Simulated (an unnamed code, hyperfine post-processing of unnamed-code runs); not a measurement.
# A contact shift by hand: 7Li in Li2CoP2O7

A spin-polarised calculation (DFT, PBEsol+U, plane-wave PAW, default files (PAW set soft_2), collinear spin, scalar-relativistic; the unnamed code) with all Co moments parallel (S = 1.5 each) puts a spin density ρ↑ − ρ↓ of 0.001159 e/Å³, counted along the moments, at one Li nucleus (1 Co through links of 93 to 98° (2)). Take g = 2, spin-only moments and Θ = 0 K (a pure Curie law); γ/2π of 7Li is 16.5483 MHz/T.

**Task.** Find the contact field, the hyperfine constant and the contact shift at 298 K and 360 K, supposing that the crystal is a paramagnet with these local moments at both.

1. A spin density ρ_s carries a moment density μB ρ_s, and the contact field is B_c = (2μ₀/3) μB ρ_s. For 1 e/Å³ that is 7.769 T, so B_c = 0.009004 T.

2. With H = A S·I summed over the ions, A = γB_c/(2πS) = 16.5483 × 0.009004 / 1.5 = 0.0993 MHz.

3. In a field B0 the paramagnet reaches only a fraction of saturation, M/M_sat = g μB (S + 1) B0 / [3 k_B (T − Θ)]. At 298 K this is 3.7568e-03 per tesla, or 1.77 % at 4.7 T.

4. The shift is that fraction of B_c over B0, so B0 drops out: δ = 0.009004 × 3.7568e-03 × 10⁶ = 34 ppm at 298 K.

5. At 360 K it scales by (298 − Θ)/(360 − Θ) = 0.828, to 28 ppm.

6. The sign says that the spin at the nucleus is parallel to the Co moments, as where half-filled orbitals delocalise onto the site. Over this level and the 2 others of the session's ladder with the same moment and an open gap (any hybrids aside), the field runs from 0.00612 to 0.00900 T. Orbital and pseudocontact parts are not included.

Measured cost: 5.9 min on 4 threads of Arm Neoverse V1, shared host (unnamed code, SCF and fields at the nuclei, PBEsol+U, spin-polarised, Li2CoP2O7, 24 atoms, k-mesh 5×5×3, cutoff 420 eV).

[Hosts, paths, dates, database ids (printed as entryN), source tags and the programs' standing remarks are cut or masked in the printed files.]
